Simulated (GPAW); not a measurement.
# InP: what the settings do to the optical spectrum, part 2 of 2

How far do the settings move the optical read-outs of InP?

GPAW 26.7.0; DFT, LDA, plane-wave PAW (GPAW data sets), scalar-relativistic, RPA, optical limit.

So far. Step 7 (Broadening, 0.5 eV): The conductivity's main peak above 1 eV goes from 2.56 to 2.52 eV and the centre of weight of the strongest loss peak goes from 14.6 to 14.7 eV, at about the same cost with the bands' step included (this step alone took 14 s, against 13 s). Step 7 (Broadening, 0.5 eV): The Im ε (base run) has a distinct peak at 2.55 eV. 

## Step 8: Coarser mesh, 8×8×8

A change of the response mesh tests the sum over the zone.

This step: DFT, LDA, plane-wave PAW (GPAW data sets), scalar-relativistic, bands at fixed density (GPAW 26.7.0).

The input, nscf.py:

```python
from ase.dft.bandgap import bandgap
from gpaw import GPAW, FermiDirac

calc = GPAW('gs.gpw').fixed_density(kpts={'size': (8, 8, 8), 'gamma': True}, nbands=39, convergence={'bands': 33},
                                    occupations=FermiDirac(0.05), txt='nscf.txt')
print('gap (eV)', bandgap(calc, output=None)[0])
print('direct gap (eV)', bandgap(calc, direct=True, output=None)[0])
print('top band over the Fermi level (eV)', min(calc.get_eigenvalues(kpt=k)[32] for k in range(len(calc.get_ibz_k_points()))) - calc.get_fermi_level())
calc.write('full.gpw', mode='all')
```

On the command line:

```sh
$ OMP_NUM_THREADS=1 python nscf.py
```

Numbers of over 12 decimals in the logs are rounded to 6 here.

The log of the run:

```text
Diagonalizing LCAO Hamiltonian
Converting LCAO to pw mode
convergence criteria:
- Maximum integral of absolute [eigenst]ate change: 4e-08 eV^2 / valence electron
maximum number of iterations: 150

SCF iterations
|iter     |      energy | eigst |  dens |
|iter:   1||             | +3.31 |       |
|iter:   2||             | +1.78 |       |
|iter:   3||             | +0.67 |       |
[...]
|iter:  14||             | -6.29 |       |
|iter:  15||             | -6.84 |       |
|iter:  16||             | -7.43c|       |
SCF steps: 16
  __  _  _
 | _ |_)|_||  |
 |__||  | ||/\| - 26.7.0

Versions:
  Python: 3.12.14
  ASE:    3.29.0
  Numpy:  2.5.5
  Scipy:  1.18.1
  Libxc:  7.0.0

Input parameters:
  mode=PW(ecut=400.0),
  convergence={'bands': 33},
  gpts=array([20, 20, 20]),
  kpts=MonkhorstPack(size=(8, 8, 8), gamma=True),
  maxiter=150,
  nbands=39,
  occupations=Occupations(name='fermi-dirac', width=0.05, fixmagmom=False),
  parallel={},
  xc=XC(name='LDA')

--- standard output ---
gap (eV) 0.0
direct gap (eV) 0.0
top band over the Fermi level (eV) 27.079258
```

It took 16 s on 1 thread of Intel Xeon Platinum 8488C (Sapphire Rapids), shared host; peak memory 0.16 GiB.

## Step 9: Dielectric function on the coarser mesh, 8×8×8

This step: DFT, LDA, plane-wave PAW (GPAW data sets), scalar-relativistic, RPA, optical limit (GPAW 26.7.0).

The input, df.py:

```python
from gpaw.response.df import DielectricFunction

df = DielectricFunction('full.gpw', frequencies={'type': 'nonlinear', 'domega0': 0.03, 'omega2': 8},
                        ecut=50,
                        eta=0.1,
                        nbands=33,
                        rate=0.1,
                        txt='df.txt')
for direction in ['x']:
    df.get_dielectric_function(xc='RPA', direction=direction, filename=f'df_{direction}.csv')
```

On the command line:

```sh
$ OMP_NUM_THREADS=1 python df.py
```

The log of the run:

```text
Using integrator: PointIntegrator
NonLinearFrequencyDescriptor(from 0.000 to 49.845 eV, 465 points)
Nonperiodic BCs:  [False False False]
Using integrator: PointIntegrator
NonLinearFrequencyDescriptor(from 0.000 to 49.845 eV, 465 points)
Nonperiodic BCs:  [False False False]
Using integrator: PointIntegrator

Calculating chi0 body with:
    Ground state adapter containing:
    Number of spins: 1
    Number of kpoints: 512
    Number of irreducible kpoints: 29
    Number of completely occupied states: 6
    Number of partially occupied states: 10

[...]
Integral kind: spectral function wings

Calculating drude chi0 with:
    Number of frequency points:465
    Plasma frequency decay rate: 0.1 eV

    Ground state adapter containing:
    Number of spins: 1
    Number of kpoints: 512
    Number of irreducible kpoints: 29
    Number of completely occupied states: 6
    Number of partially occupied states: 10

Symmetries of q_c:
    Direct symmetries (Uq -> q): 48
    Indirect symmetries (TUq -> q): 0
In total 48 allowed symmetries.

29 groups of equivalent kpoints. 94.3359375% reduction.

Integral kind: intraband
Plasma frequency:
[[7.41-0.j 0.  -0.j 0.  +0.j]
 [0.  -0.j 7.41-0.j 0.  -0.j]
 [0.  +0.j 0.  -0.j 7.41-0.j]]
```

Run time: 4.7 s. Hardware: 1 thread; peak memory 0.23 GiB.

Numbers from this step:

* centre of weight of the strongest loss peak in the window: 14.76 eV

The sum runs over mesh points 0.24 Å⁻¹ apart with no interpolation, so peaks are partly noise of the mesh, and the Drude plasma energy, a sum over the Fermi surface, isn't converged.

The Im ε has structure finer than the step of the table below, so its rows give means over 0.5 eV, whole bins alone (the curve runs from 0.305 to 19.9 eV). Peaks (eV: height): base run 2.55: 36.7; dielectric function on the coarser mesh, 8×8×8 1.63: 49.0, 2.28: 45.6.

The runs together. Table of Im ε by photon energy; means over each step:

| photon energy (eV) | base run | dielectric function on the coarser mesh, 8×8×8 |
| --- | --- | --- |
| 1.0 | 13.3 | 15.4 |
| 1.5 | 18.4 | 34.7 |
| 2.0 | 28.8 | 35.5 |
| 2.5 | 31.7 | 29.1 |
| 3.0 | 14.6 | 10.4 |
| 3.5 | 10.7 | 7.15 |
| 4.0 | 6.03 | 5.22 |
| 4.5 | 5.34 | 6.75 |
| 5.0 | 4.91 | 5.95 |
| 5.5 | 3.10 | 2.74 |
| 6.0 | 3.28 | 3.33 |
| 6.5 | 4.66 | 4.40 |
| 7.0 | 2.93 | 2.47 |
| 7.5 | 2.38 | 2.57 |
| 8.0 | 1.97 | 1.96 |
| 8.5 | 1.58 | 1.88 |
| 9.0 | 1.34 | 1.17 |
| 9.5 | 1.14 | 1.03 |
| 10.0 | 1.04 | 1.19 |
| 10.5 | 0.844 | 0.791 |
| 11.0 | 0.783 | 0.683 |
| 11.5 | 0.717 | 0.817 |
| 12.0 | 0.586 | 0.543 |
| 12.5 | 0.510 | 0.456 |
| 13.0 | 0.413 | 0.518 |
| 13.5 | 0.320 | 0.309 |
| 14.0 | 0.340 | 0.308 |
| 14.5 | 0.298 | 0.247 |
| 15.0 | 0.296 | 0.306 |
| 15.5 | 0.318 | 0.350 |
| 16.0 | 0.267 | 0.318 |
| 16.5 | 0.296 | 0.235 |
| 17.0 | 0.329 | 0.303 |
| 17.5 | 0.399 | 0.444 |
| 18.0 | 0.407 | 0.404 |
| 18.5 | 0.383 | 0.357 |
| 19.0 | 0.337 | 0.343 |
| 19.5 | 0.358 | 0.349 |

The centre of weight of the strongest loss peak goes from 14.6 to 14.8 eV, in 23 % of the base run's time with the bands' step included (this step alone took 4.7 s, against 13 s).

## Step 10: The ladder

Missteps, static runs and runs along another axis are left out of this table.

Times include the step that made the bands; memory is that of the last step alone.

Times are for 1 thread of Intel Xeon Platinum 8488C (Sapphire Rapids), shared host. Results by setting:

| no. | run | centre of weight of the strongest loss peak in the window (eV) | time | memory (GiB) |
| --- | --- | --- | --- | --- |
| 1 | dielectric function, RPA | 14.56 | 91 s | 0.24 |
| 2 | local-field cutoff, 130 eV | 14.59 | 98 s | 0.83 |
| 3 | broadening, 0.5 eV | 14.66 | 91 s | 0.24 |
| 4 | dielectric function on the coarser mesh, 8×8×8 (k not converged) | 14.76 | 21 s | 0.23 |

## Step 11: Results

```yaml
main_peak_of_the_optical_conductivity_above_1_ev_first_axis: 2.56 eV
centre_of_weight_of_the_strongest_loss_peak_in_the_window_first_axis: 14.6 eV
```

What this shows: The centre of weight of the loss peak, missteps apart, moves most in “dielectric function on the coarser mesh, 8×8×8” (+1 %). It changes by under 1 % in “broadening, 0.5 eV” and “local-field cutoff, 130 eV”. The carriers' damping of 0.1 eV is typed, not computed; it shapes the response at the lowest energies. Spin-orbit coupling is left out although heavy atoms are present. The sum runs over mesh points, so small or evenly spaced maxima can still be ripples of the mesh. GPAW's carrier term has the form −ωp²/(ω + i·rate)², which damps like twice the rate and fails at low energy, so the curves leave the lowest energies out.

[Machine, clock and banner lines and Python warnings are left out of the logs.]

[Logs are printed without paths, hosts, clocks, repeated set-up lines and the standing remarks that a program may print on its own settings, such as how far it seeks lower states.]

[Hosts, paths, dates, database ids (printed as entryN), source tags and the programs' standing remarks are cut or masked in the printed files.]
